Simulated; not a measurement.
## BaZnPF (P4/nmm): G0W0 on DFT+U starts

How do the start's gap and the G0W0 gap of BaZnPF (P4/nmm) follow the U on Zn d?

Calculated with an electronic-structure code; G0W0 on a series of starts, plane waves, PAW.

Most raw output is cut from this account.

### Step 1. Starting point

It takes space group P4/nmm (No. 129, tetragonal). The conventional cell has a = 4.156 Å, b = 4.156 Å, c = 9.457 Å, α = 90.00°, β = 90.00°, γ = 90.00°. Nearest to Ba lie 4 F at 2.62 Å and 4 P at 3.41 Å. Nearest to Zn lie 4 P at 2.51 Å. Nearest to P lie 4 Zn at 2.51 Å and 4 Ba at 3.41 Å. F has 4 Ba at 2.62 Å nearest. Farther neighbours and most contacts between anions are not listed.

The cell and positions come from the Crystallography Open Database and are kept as given unless a step says otherwise. Spin-orbit coupling is left out unless a step names it.

### Step 2. Start PBE

G0W0 replaces the xc potential by the self-energy, built once from these orbitals. Only a window of levels is corrected, while the sums run over the empty bands that the input names. This step takes PAW set soft_1 files.

This step: G0W0 on PBE, plane waves, PAW; PAW set soft_1.

Input file input.yaml:

```yaml
crystal:
  lattice:
    - [4.15634, 0.0, 0.0]
    - [0.0, 4.15634, 0.0]
    - [0.0, 0.0, 9.45743]
  atoms:
    - { symbol: Ba, position: [0.5, 0.0, 0.33177] }
    - { symbol: Ba, position: [0.0, 0.5, 0.66823] }
    - { symbol: Zn, position: [0.5, 0.5, 0.0] }
    - { symbol: Zn, position: [0.0, 0.0, 0.0] }
    - { symbol: P, position: [0.0, 0.5, 0.1491] }
    - { symbol: P, position: [0.5, 0.0, 0.8509] }
    - { symbol: F, position: [0.5, 0.5, 0.5] }
    - { symbol: F, position: [0.0, 0.0, 0.5] }
kpoints:
  mp_grid: { grid: [4, 4, 2] }
hamiltonian:
  xc: pbe
  pseudopotentials: { kind: paw, paw: { folder: soft_1 } }
scf:
  occupations: { method: fixed }
gw:
  n_empty_bands: 681
  ecut_chi: 150.0
  qp_bands: [v2, c2]
  qp_kpoints: band_edges
  screening: { model: contour_deformation }
```

Command:

```bash
$ dft run input.yaml --threads 2 --pin off --max-ram 92160MiB --backend cuda --events-out ev --progress --plain --runs-dir out --devices 1 --max-vram 13GiB
```

Run time: 37 s. Hardware: 1 × NVIDIA H100 80GB HBM3 (shared by 6 runs) with 2 threads of AMD EPYC 7R13 (Zen 3), shared host; peak memory 2.7 GiB; 60 s of CPU time.

This step gave:

- bands summed: 715
- RPA ε∞ on this mesh (eigenvalues): 4.506, 10.07, 10.07
- plane waves in the screening matrix: 675
- q-points in the mesh: 32
- G0W0 gap on the mesh: 1.314 eV
- k of the valence top: 0, 0, 0
- k of the conduction bottom: 0, 0, 0
- starting gap on the mesh: 0.4246 eV
- Z at the valence top: 0.7533
- Z at the conduction bottom: 0.7816
- least direct G0W0 gap on the computed points: 1.314 eV

The gap on the mesh goes from 0.42 eV to 1.31 eV, a correction of +0.89 eV. Between the two edge states, bare exchange in place of the xc potential would open the gap by 5.95 eV, and correlation takes back 5.06 eV.

### Step 3. Start PBE+U(Zn-d,2)

A Hubbard term shifts the chosen shell in the start, and with it the screening and the orbitals.

This step: G0W0 on PBE+U, plane waves, PAW; PAW set soft_1.

Changes to input.yaml since step 2:

```diff
@@ -18,2 +18,5 @@
   xc: pbe
+  hubbard:
+    projectors: ortho-atomic
+    sites: [{ species: Zn, l: d, u_eff: 2.0 }]
   pseudopotentials: { kind: paw, paw: { folder: soft_1 } }
```

Wall time 46 s (1 × NVIDIA H100 80GB HBM3 (shared by 6 runs) with 2 threads); peak memory 2.8 GiB.

This step gave:

```
bands summed                                 : 715
RPA ε∞ on this mesh (eigenvalues)            : 4.499, 9.952, 9.952
plane waves in the screening matrix          : 675
q-points in the mesh                         : 32
G0W0 gap on the mesh                         : 1.334 eV
k of the valence top                         : 0, 0, 0
k of the conduction bottom                   : 0, 0, 0
starting gap on the mesh                     : 0.4540 eV
Z at the valence top                         : 0.7543
Z at the conduction bottom                   : 0.7828
least direct G0W0 gap on the computed points : 1.334 eV
```

Against the run with 4×4×2 mesh, 681 empty bands, screening to 150 eV, PAW set soft_1 files on PBE, the gap moves by +0.02 eV, while the start moved by +0.03 eV.

### Step 4. Start PBE+U(Zn-d,5)

Changes to input.yaml since step 3:

```diff
@@ -20,3 +20,3 @@
     projectors: ortho-atomic
-    sites: [{ species: Zn, l: d, u_eff: 2.0 }]
+    sites: [{ species: Zn, l: d, u_eff: 5.0 }]
   pseudopotentials: { kind: paw, paw: { folder: soft_1 } }
```

It took 39 s on 1 × NVIDIA H100 80GB HBM3 (shared by 6 runs) with 2 threads; peak memory 2.8 GiB.

Numbers from this step:

| Property | Result |
| --- | --- |
| bands summed | 715 |
| RPA ε∞ on this mesh (eigenvalues) | 4.490, 9.813, 9.813 |
| plane waves in the screening matrix | 675 |
| G0W0 gap on the mesh | 1.364 eV |
| k of the valence top | 0, 0, 0 |
| k of the conduction bottom | 0, 0, 0 |
| starting gap on the mesh | 0.4889 eV |
| least direct G0W0 gap on the computed points | 1.364 eV |

Against the run with 4×4×2 mesh, 681 empty bands, screening to 150 eV, PAW set soft_1 files on PBE+U(Zn-d,2), the gap moves by +0.03 eV, while the start moved by +0.03 eV.

### Step 5. Start PBE+U(Zn-d,6)

Changes to input.yaml since step 4:

```diff
@@ -20,3 +20,3 @@
     projectors: ortho-atomic
-    sites: [{ species: Zn, l: d, u_eff: 5.0 }]
+    sites: [{ species: Zn, l: d, u_eff: 6.0 }]
   pseudopotentials: { kind: paw, paw: { folder: soft_1 } }
```

Run time: 53 s. Hardware: 1 × NVIDIA H100 80GB HBM3 (shared by 6 runs) with 2 threads; peak memory 2.8 GiB; 76 s of CPU time.

This step gave:

```
bands summed                                 : 715
RPA ε∞ on this mesh (eigenvalues)            : 4.488, 9.775, 9.775
plane waves in the screening matrix          : 675
G0W0 gap on the mesh                         : 1.374 eV
k of the valence top                         : 0, 0, 0
k of the conduction bottom                   : 0, 0, 0
starting gap on the mesh                     : 0.4987 eV
least direct G0W0 gap on the computed points : 1.374 eV
```

Against the run with 4×4×2 mesh, 681 empty bands, screening to 150 eV, PAW set soft_1 files on PBE+U(Zn-d,5), the gap moves by +0.010 eV.

### Step 6. The series

All with 4×4×2 mesh, 681 empty bands, screening to 150 eV, PAW set soft_1 files. Times are wall times on 1 × NVIDIA H100 80GB HBM3 (shared by 6 runs) with 2 threads of AMD EPYC 7R13 (Zen 3), shared host, good to a factor of about two.

| U on Zn d (eV) | starting gap (eV) | G0W0 gap (eV) | shift (eV) | mean RPA ε∞ | time |
| --- | --- | --- | --- | --- | --- |
| 0 | 0.42 | 1.31 | +0.89 | 8.22 | 37 s |
| 2 | 0.45 | 1.33 | +0.88 | 8.13 | 46 s |
| 5 | 0.49 | 1.36 | +0.88 | 8.04 | 39 s |
| 6 | 0.50 | 1.37 | +0.88 | 8.01 | 53 s |

### Step 7. Summary of results

```json
{
 "PBE": "start 0.42 eV, G0W0 1.31 eV",
 "PBE+U(Zn-d,2)": "start 0.45 eV, G0W0 1.33 eV",
 "PBE+U(Zn-d,5)": "start 0.49 eV, G0W0 1.36 eV",
 "PBE+U(Zn-d,6)": "start 0.50 eV, G0W0 1.37 eV",
 "known limits": "not at the basis limit; d shell near the gap, gap tends to lie low; no spin-orbit coupling; coarse k mesh"
}
```

From 0 to 6 eV the starting gap changes by +0.07 eV and the G0W0 gap by +0.06 eV, while the mean ε∞ goes from 8.22 to 8.01. The correction stays positive over the whole series, so no start here reproduces itself. Bands and cutoff are finite, so the gap is not at the basis limit. The miss can reach some tenths of an eV and take either sign; the mesh is an error of its own. The 4×4×2 mesh is coarse for this cell (its supercell is 17 Å along the shortest edge). The RPA ε∞ on it, from the PBE start, is 4.51 and 10.07; such meshes misread the long-range screening, most where the gap is narrow. A d shell, filled or nearly so, lies near the gap. One-shot GW converges very slowly in bands there, not always from below, and on a semilocal start the gap tends to come out low; starts rich in exact exchange can overshoot instead. The many-body steps are scalar-relativistic: spin-orbit coupling is not in them.

[Paths, hosts, dates, memory and timing lines, banners, echoed tables and standing remarks are left out of the program output.]

[Logs are printed without paths, hosts, clocks, repeated set-up lines and the standing remarks that a program may print on its own settings, such as how far it seeks lower states.]

[Runs of the session that timed out or met a known fault of the program may be left out.]

[Cells called generated may have been cut or substituted from an entry of the Crystallography Open Database or the Materials Project.]

[Hosts, paths, dates, database ids (printed as entryN), source tags and the programs' standing remarks are cut or masked in the printed files.]
